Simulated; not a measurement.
# Ta_i (6-fold void) (0) in a 40-atom cell of KTaO3 (Pm-3m), part 2 of 3

Aim: the structure, spin and electronic states of Ta_i (6-fold void) in KTaO3 (Pm-3m) with charge 0. The model is a cell of 40 host atoms with 1 Ta put in.

Plane-wave PAW DFT, LDA, PBEsol and r2SCAN; relaxation and single points of a defect supercell.

So far: Starting point; Geometry, LDA.

**3. Single point on the relaxed structure**

Level of this step: plane-wave PAW DFT, LDA; single point of a neutral defect supercell on the structure relaxed with LDA.

The relaxed structure is kept and the sampling changed to a 2×2×2 shifted mesh. This run also reports how far each state near the gap is spread, and the spin density at the nuclei.

The sampling is now a 2×2×2 shifted mesh.

The input, q0_M1.point/input.yaml:

```yaml
crystal:
  checkpoint: "../q0_M1.relax.run"
  host: checkpoint
basis:
  ecutwfc: 420
  xc_grid: 2
hamiltonian:
  xc: lda
kpoints:
  mp_grid: { grid: [2, 2, 2], shift: [0.5, 0.5, 0.5] }
magnetization:
  spin_polarized: true
  initial_magnetization: 1
  spin_locking: { lock_magnetization: hard }
scf:
  occupations: { method: fermi_dirac, width: 0.01 }
  max_iter: 100
output:
  forces: true
  eigenvalues: true
  charged_corrections:
    epsilon: 5.45
    static_epsilon: 231.95
    defect_position: [0.25, 0.25, 1.0]
  eigenstates: { localisation: true }
  populations: true
  efg: {}
checkpoint:
  write: "../q0_M1.point.run"
  compress: false
  write_wavefunctions: false
  write_every: 100000
```

Launch:

```bash
dft run input.yaml --threads 4 --pin off --max-ram 6594MiB --backend cpu --events-out ev --progress --plain --runs-dir out
```

Numbers of over 12 decimals in the logs are rounded to 6 here.

Output:

```text
[...]
crystal.checkpoint: the structure is that of <dir>, a `relax` run, at its step 10: its result, under lda at a charge of 0 e; 41 atoms read, 1 with a starting moment; this run starts in the magnetic order that was found there; [...]
Ta: output.efg is read without spin–orbit coupling, which moves field gradients at and beside such atoms by some per cent and up to a factor of two; PAW files take it under magnetization.noncollinear and magnetization.spin_orbit
[...]
Crystal: 41 atoms, lattice volume = 493.780 Å³
Basis set: ecut = 420 eV, 9771 PW (Γ), exchange–correlation on 108×108×108 points (8 copies of the dense FFT grid, shifted against one another)
Bands: 208, of which v1, the nominal top of the filled ones, is band 167 counted from 1 (166 counted from 0)
Symmetry: 1 space group operations
[...]
k-points: 4 of 8 (time reversal used)
[...]
Starting moments: Σ|m| = 1 μB on 1 of 41 sites
[...]
SCF iter   1: F=—  HF=-112488.787546 eV  |F-HF|=—  |Δ(HF+E_count)|=         —  Δρ=3.45e-2 (↑3.35e-2 ↓3.45e-2)  dr2=3.57e1  dr2_m=7.33e-2  M=1.000 μB ∫|m|=1.030 μB  β_m=0.30  ethr=3.10e-3  ⟨swp⟩=6.0  Hψ=7013  notcnv=0  defer=106
[...]
spin=Collinear: Kerker preconditioning applied to the charge; magnetization (m = ρ↑ − ρ↓) channel mixes plain (no charge-response kernel on spin).
SCF iter   2: F=—  HF=-112487.479498 eV  |F-HF|=—  |Δ(HF+E_count)|=         —  Δρ=2.52e-2 (↑2.52e-2 ↓2.47e-2)  dr2=2.00e1  dr2_m=3.76e-1  M=1.000 μB ∫|m|=1.831 μB  β_m=0.30  ethr=3.10e-3  ⟨swp⟩=2.5  Hψ=2012  notcnv=0  defer=211
[...]
SCF iter  16: F=-112484.117445 eV  HF=-112484.117445 eV  |F-HF|=7.71e-10  |Δ(HF+E_count)|=  4.80e-10  Δρ=3.25e-7 (↑3.25e-7 ↓2.83e-7)  dr2=1.20e-9  dr2_m=1.85e-10  M=1.000 μB ∫|m|=1.098 μB  ethr=2.36e-12  ⟨swp⟩=10.8  Hψ=8445  notcnv=0
SCF 1 converged in 16 iterations: F = -112484.117445 eV  dr2 = 1.20e-9
[...]
SCF converged after 16 iterations
[...]
Magnetization: 1.0000 μB (167.0000 up, 166.0000 down)
Absolute magnetization: 1.1050 μB (∫|ρ↑−ρ↓|, with the PAW one-centre terms)
[...]
Per-site moments (μB) at R_I (Å): [(0.017167, 0.985496), (0.010632, 0.806442), (0.023211, 0.828508), [... 38 left out ...]
Free energy (F): -112484.117445 eV
[...]
Internal energy: -112484.117316 eV  (E = F + TS)
E sigma→0 (E₀):  -112484.117380 eV
Entropy (-TS):   -0.000129 eV (-0.003 meV/atom)
Fermi energy:    12.242387 (↑ 12.317785, ↓ 12.242387) eV
[...]
--- Forces (eV/Å), atoms counted from 1 ---
  atom   1  K     -0.03727397    -0.03888682    -0.01424358
  atom   2  Ta    -0.03854451    -0.04482967    -0.07726609
  atom   3  O      0.03041948     0.13209611     0.06863467
  [... 1 atom left out ...]
  atom   5  O      0.13371928     0.03263252     0.06724233
  atom   6  K      0.03563275     0.03711781     0.01458983
  [... 5 atoms left out ...]
  atom  12  Ta    -0.05470319     0.05372845    -0.00183484
  [... 2 atoms left out ...]
  atom  15  O     -0.13189384    -0.02999393    -0.06763361
  [... 7 atoms left out ...]
  atom  23  O     -0.03380377    -0.13382051    -0.06878138
  [... 8 atoms left out ...]
  atom  32  Ta     0.04761279     0.04161687     0.07802134
  [... 8 atoms left out ...]
  atom  41  Ta     0.00297301    -0.00468365     0.00002930
  max |Σ_I F_I| component: 9.21e-7 eV/Å
--- PAW observables at the nuclei: V_zz in 10²¹ V/m², potentials from the cell's mean, atoms counted from 1 ---
  atom   1  K  V_zz =   +13.041590   η = 0.0780   by run symmetry: allowed
            electrostatic potential = -2072.206603 V   contact ρ = 34518.200791 e/Å³   contact ρ_s (e/Å³): all electrons -0.030662, valence -0.018276
  atom   2  Ta V_zz =    +4.180325   η = 0.7930   by run symmetry: allowed
[...]
atom   3  O  V_zz =    +3.011476   η = 0.8985   by run symmetry: allowed
[...]
atom   5  O  V_zz =    +3.033258   η = 0.8996   by run symmetry: allowed
[...]
atom   6  K  V_zz =   +13.040012   η = 0.0781   by run symmetry: allowed
[...]
atom  12  Ta V_zz =   -10.424988   η = 0.1903   by run symmetry: allowed
[...]
atom  15  O  V_zz =    +3.032325   η = 0.8989   by run symmetry: allowed
[...]
atom  23  O  V_zz =    +3.012152   η = 0.8980   by run symmetry: allowed
[...]
atom  32  Ta V_zz =    +4.192118   η = 0.7856   by run symmetry: allowed
[...]
atom  41  Ta V_zz =   +84.097609   η = 0.1843   by run symmetry: allowed
[...]
--- Band table (eV; the first three rows and the last of 8) ---
[...]
[... further k-points left out ...]
--- Löwdin populations: 41 sites ---
  site symbol       q [e]    m [muB]
     0      K      8.0951     0.0031
     1     Ta     11.5763     0.0310
     2      O      6.6500     0.0256
  [... 1 atom left out ...]
     4      O      6.6502     0.0251
     5      K      8.0951     0.0031
  [... 5 atoms left out ...]
    11     Ta     11.5621     0.0062
  [... 2 atoms left out ...]
    14      O      6.6500     0.0252
  [... 7 atoms left out ...]
    22      O      6.6499     0.0256
  [... 8 atoms left out ...]
    31     Ta     11.5767     0.0309
  [... 8 atoms left out ...]
    40     Ta     12.4704     0.6780
  spilling = 0.005469 (of n_electrons = 333.000000)
```

It took 86 s on 4 threads of Intel Xeon Platinum 8488C (Sapphire Rapids), shared host; peak memory 2.4 GiB; 5.2 min of CPU time.

Reading the cycles: dr2 is the Hartree energy of the density residual (eV), the measure of convergence; HF is the Harris–Foulkes estimate of the energy, which meets the free energy F at convergence.

Under LDA at a 2×2×2 shifted mesh the largest force component on this structure is 0.13 eV/Å, so it isn't at rest in these settings.

From eigenstates.tsv, first k-point; energies on the run's zero. The participation number counts the atoms that a state is spread over, of 41; bands count from 0.

```csv
spin,band,energy (eV),occupation,participation,largest share on,share
down,160,9.272,1.00,21.6,O9,0.07
down,161,9.361,1.00,21.4,O9,0.08
down,162,9.365,1.00,21.2,O19,0.07
down,163,9.383,1.00,22.0,O34,0.07
down,164,11.253,1.00,9.1,Ta41,0.26
down,165,12.118,1.00,8.5,Ta41,0.31
down,166,12.372,0.00,8.3,Ta41,0.32
down,167,12.700,0.00,11.5,Ta17,0.14
down,168,12.879,0.00,21.0,Ta27,0.07
down,169,12.935,0.00,4.2,Ta41,0.45
down,170,12.955,0.00,18.8,Ta7,0.08
up,161,9.351,1.00,21.3,O34,0.08
up,162,9.354,1.00,21.2,O19,0.07
up,163,9.371,1.00,21.9,O34,0.06
up,164,11.164,1.00,8.8,Ta41,0.27
up,165,11.990,1.00,4.7,Ta41,0.44
up,166,11.992,1.00,6.8,Ta41,0.36
up,167,12.596,0.00,4.5,Ta41,0.42
up,168,12.750,0.00,13.0,Ta41,0.13
up,169,12.875,0.00,19.3,Ta27,0.08
up,170,12.924,0.00,18.9,Ta7,0.08
up,171,13.217,0.00,18.5,Ta41,0.13
```

Under LDA at the first k-point of a 2×2×2 shifted mesh, the highest filled state is spin down, spread over 8 of 41 atoms, and the lowest empty one, 0.25 eV above it, is spin down, spread over 8 of 41 atoms.

Löwdin populations of the atoms near the centre, and their excess over far atoms of the same element, which can also hold differences between inequivalent host sites (the log counts sites from 0):

```
atom  distance from the centre (Å)  electrons  excess
Ta41                          0.01     12.470   1.009
 O15                          2.11      6.650  -0.075
 O23                          2.11      6.650  -0.075
  O3                          2.11      6.650  -0.075
  O5                          2.12      6.650  -0.075
  K1                          2.38      8.095  -0.112
  K6                          2.39      8.095  -0.112
Ta32                          2.79     11.577   0.115
```

The largest moments in the atoms' spheres: Ta41 0.29, O23 0.02, O3 0.02, O15 0.02, O5 0.02, K6 0.02 μB.

Contact couplings A = (2/3) μ0 ge μB gN μN ρs / (2S h), for each element's most abundant magnetic isotope:

| atom | isotope | distance from the centre (Å) | contact spin density (e/Å³) | A (MHz) |
| --- | --- | --- | --- | --- |
| Ta41 | 181Ta | 0.01 | -3.08 | -247.1 |
| Ta2 | 181Ta | 2.80 | -0.184 | -14.8 |
| Ta32 | 181Ta | 2.79 | -0.184 | -14.8 |
| Ta7 | 181Ta | 4.84 | -0.0709 | -5.7 |
| Ta37 | 181Ta | 4.85 | -0.0707 | -5.7 |
| Ta12 | 181Ta | 2.88 | -0.0653 | -5.2 |
| Ta22 | 181Ta | 2.89 | -0.0650 | -5.2 |
| Ta17 | 181Ta | 4.85 | -0.0130 | -1.0 |
| Ta27 | 181Ta | 4.86 | -0.0126 | -1.0 |
| K1 | 39K | 2.38 | -0.0307 | -0.9 |

**4. Single point, PBEsol**

PBEsol on the same structure is run to see how far the result rests on the functional, though not on the errors that semilocal functionals share; the sampling changes too, to one point at (¼, ¼, ¼), so differences hold both changes. This run also reports how far each state near the gap is spread, and the spin density at the nuclei.

The sampling is now one point at (¼, ¼, ¼).

q0_M1.pbesol/input.yaml, as its differences from q0_M1.point/input.yaml of step 3:

```diff
@@ -7,5 +7,5 @@
 hamiltonian:
-  xc: lda
+  xc: pbesol
 kpoints:
-  mp_grid: { grid: [2, 2, 2], shift: [0.5, 0.5, 0.5] }
+  mp_grid: { grid: [1, 1, 1], shift: [0.25, 0.25, 0.25] }
 magnetization:
@@ -27,4 +27,10 @@
   efg: {}
+  band_densities: [{ bands: [v1, v1] }, { bands: [c1, c1] }]
+  write_density: true
+  write_potential: true
+  volumetric_format: npy
+  elf: true
 checkpoint:
-  write: "../q0_M1.point.run"
+  read: "../q0_M1.relax.run"
+  write: "../q0_M1.pbesol.run"
   compress: false
```

Output:

```text
[...]
Warning: checkpoint.read: hamiltonian.xc differs: saved lda, current pbesol; the SCF iterates under this deck's functional from the saved state
[...]
Crystal: 41 atoms, lattice volume = 493.780 Å³
Basis set: ecut = 420 eV, 9771 PW (Γ), exchange–correlation on 108×108×108 points (8 copies of the dense FFT grid, shifted against one another)
Bands: 208, of which v1, the nominal top of the filled ones, is band 167 counted from 1 (166 counted from 0)
Symmetry: 1 space group operations
[...]
k-points: 1
[...]
Starting moments: Σ|m| = 1 μB on 41 of 41 sites; this step starts from the density that it was given
[...]
iter 1 solved again at ethr=1.91e-5 eV; its pass at ethr=3.10e-3 eV (dr2=6.35e-2 eV) is discarded
[...]
atom  41  Ta V_zz =   +82.954114   η = 0.1550   by run symmetry: allowed
[...]
--- Band table (eV) ---
[...]
--- Löwdin populations: 41 sites ---
  site symbol       q [e]    m [muB]
     0      K      8.0957     0.0029
     1     Ta     11.5480     0.0179
     2      O      6.6574     0.0256
  [... 1 atom left out ...]
     4      O      6.6575     0.0254
     5      K      8.0957     0.0029
  [... 5 atoms left out ...]
    11     Ta     11.5434    -0.0048
  [... 2 atoms left out ...]
    14      O      6.6574     0.0254
  [... 7 atoms left out ...]
    22      O      6.6574     0.0256
  [... 8 atoms left out ...]
    31     Ta     11.5484     0.0179
  [... 8 atoms left out ...]
    40     Ta     12.4696     0.7615
  spilling = 0.005428 (of n_electrons = 333.000000)
--- Band densities, each state counted as filled ---
  window                                       electrons  max residual (eV)  cut levels
  bands: [v1, v1]                    1.000000 + 1.000000             3.2e-4           0
  bands: [c1, c1]                    1.000000 + 1.000000             1.7e-4           0
[key lines of the parts left out:]
SCF converged after 13 iterations
Magnetization: 1.0000 μB (167.0000 up, 166.0000 down)
Free energy (F): -113887.424123 eV
Fermi energy:    12.589397 (↑ 12.580452, ↓ 12.589397) eV
```

The job ended after 27 s (4 threads; peak memory 1.4 GiB; 99 s of CPU time).

Under PBEsol at one point at (¼, ¼, ¼) the largest force component on this structure is 0.21 eV/Å, so it isn't at rest in these settings.

Under PBEsol at one point at (¼, ¼, ¼), the highest filled state is spin down, spread over 9 of 41 atoms, and the lowest empty one, 0.34 eV above it, is spin down, spread over 11 of 41 atoms.

The largest moments in the atoms' spheres: Ta41 0.32, O3 0.02, O23 0.02, O5 0.02, O15 0.02, K6 0.02 μB.

Isotropic hyperfine couplings from the contact spin densities (Fermi contact term with core polarisation, no dipolar part), the largest:

```
atom  isotope  distance from the centre (Å)  contact spin density (e/Å³)  A (MHz)
Ta41    181Ta                          0.01                        -3.68   -295.4
 Ta2    181Ta                          2.80                       -0.152    -12.2
Ta32    181Ta                          2.79                       -0.151    -12.2
 Ta7    181Ta                          4.84                      -0.0402     -3.2
Ta37    181Ta                          4.85                      -0.0400     -3.2
```

Spin density in the ac plane at fractional y = 0.250, through the centre, with atoms of K and O and Ta within 0.45 Å of it.

Ten even steps from '_' (-0.01 e/Å³) to '@' (0.16 e/Å³), each cell a mean:
```
::____--##--++++::____--::________________--
..__..++##::**%%--____....________________::
____..::--__::==::__________________________
______....__......__________________________
____________________________________________
____________________________________________
____________________________________________
________..__________________________________
____________________________________________
____________________________________________
____________________________________________
____________________________________________
____________________________________________
____________________________________________
________..__..______________________________
____________________________________________
____________________________________________
______....____..____________________________
____..::::....::..__________________________
____..==##::--++::____....__________________
..__..++@@==**##::____--::______________..::
..____..------::______::..________________::
```
Columns run along a (7.9 Å), rows up along c (7.9 Å). Atoms in or near the plane, at fractional coordinates: K at (0.25, 0.30), O at (0.98, 0.00), K at (0.25, 0.70), O at (0.00, 0.50), K at (0.75, 0.25), O at (0.52, 0.00), K at (0.75, 0.75), O at (0.50, 0.50), Ta at (0.25, 0.00).

[end of part 2 of 3]

[Logs are printed without paths, hosts, clocks, repeated set-up lines and the standing remarks that a program may print on its own settings, such as how far it seeks lower states.]

[Hosts, paths, dates, database ids (printed as entryN), source tags and the programs' standing remarks are cut or masked in the printed files.]

[A defect's name tells the site on which it was built; relaxed atoms can leave that site.]

[For some hosts the program warned that the k-mesh of the response run may be too coarse for force constants and the static dielectric constant; such warnings are not shown here.]
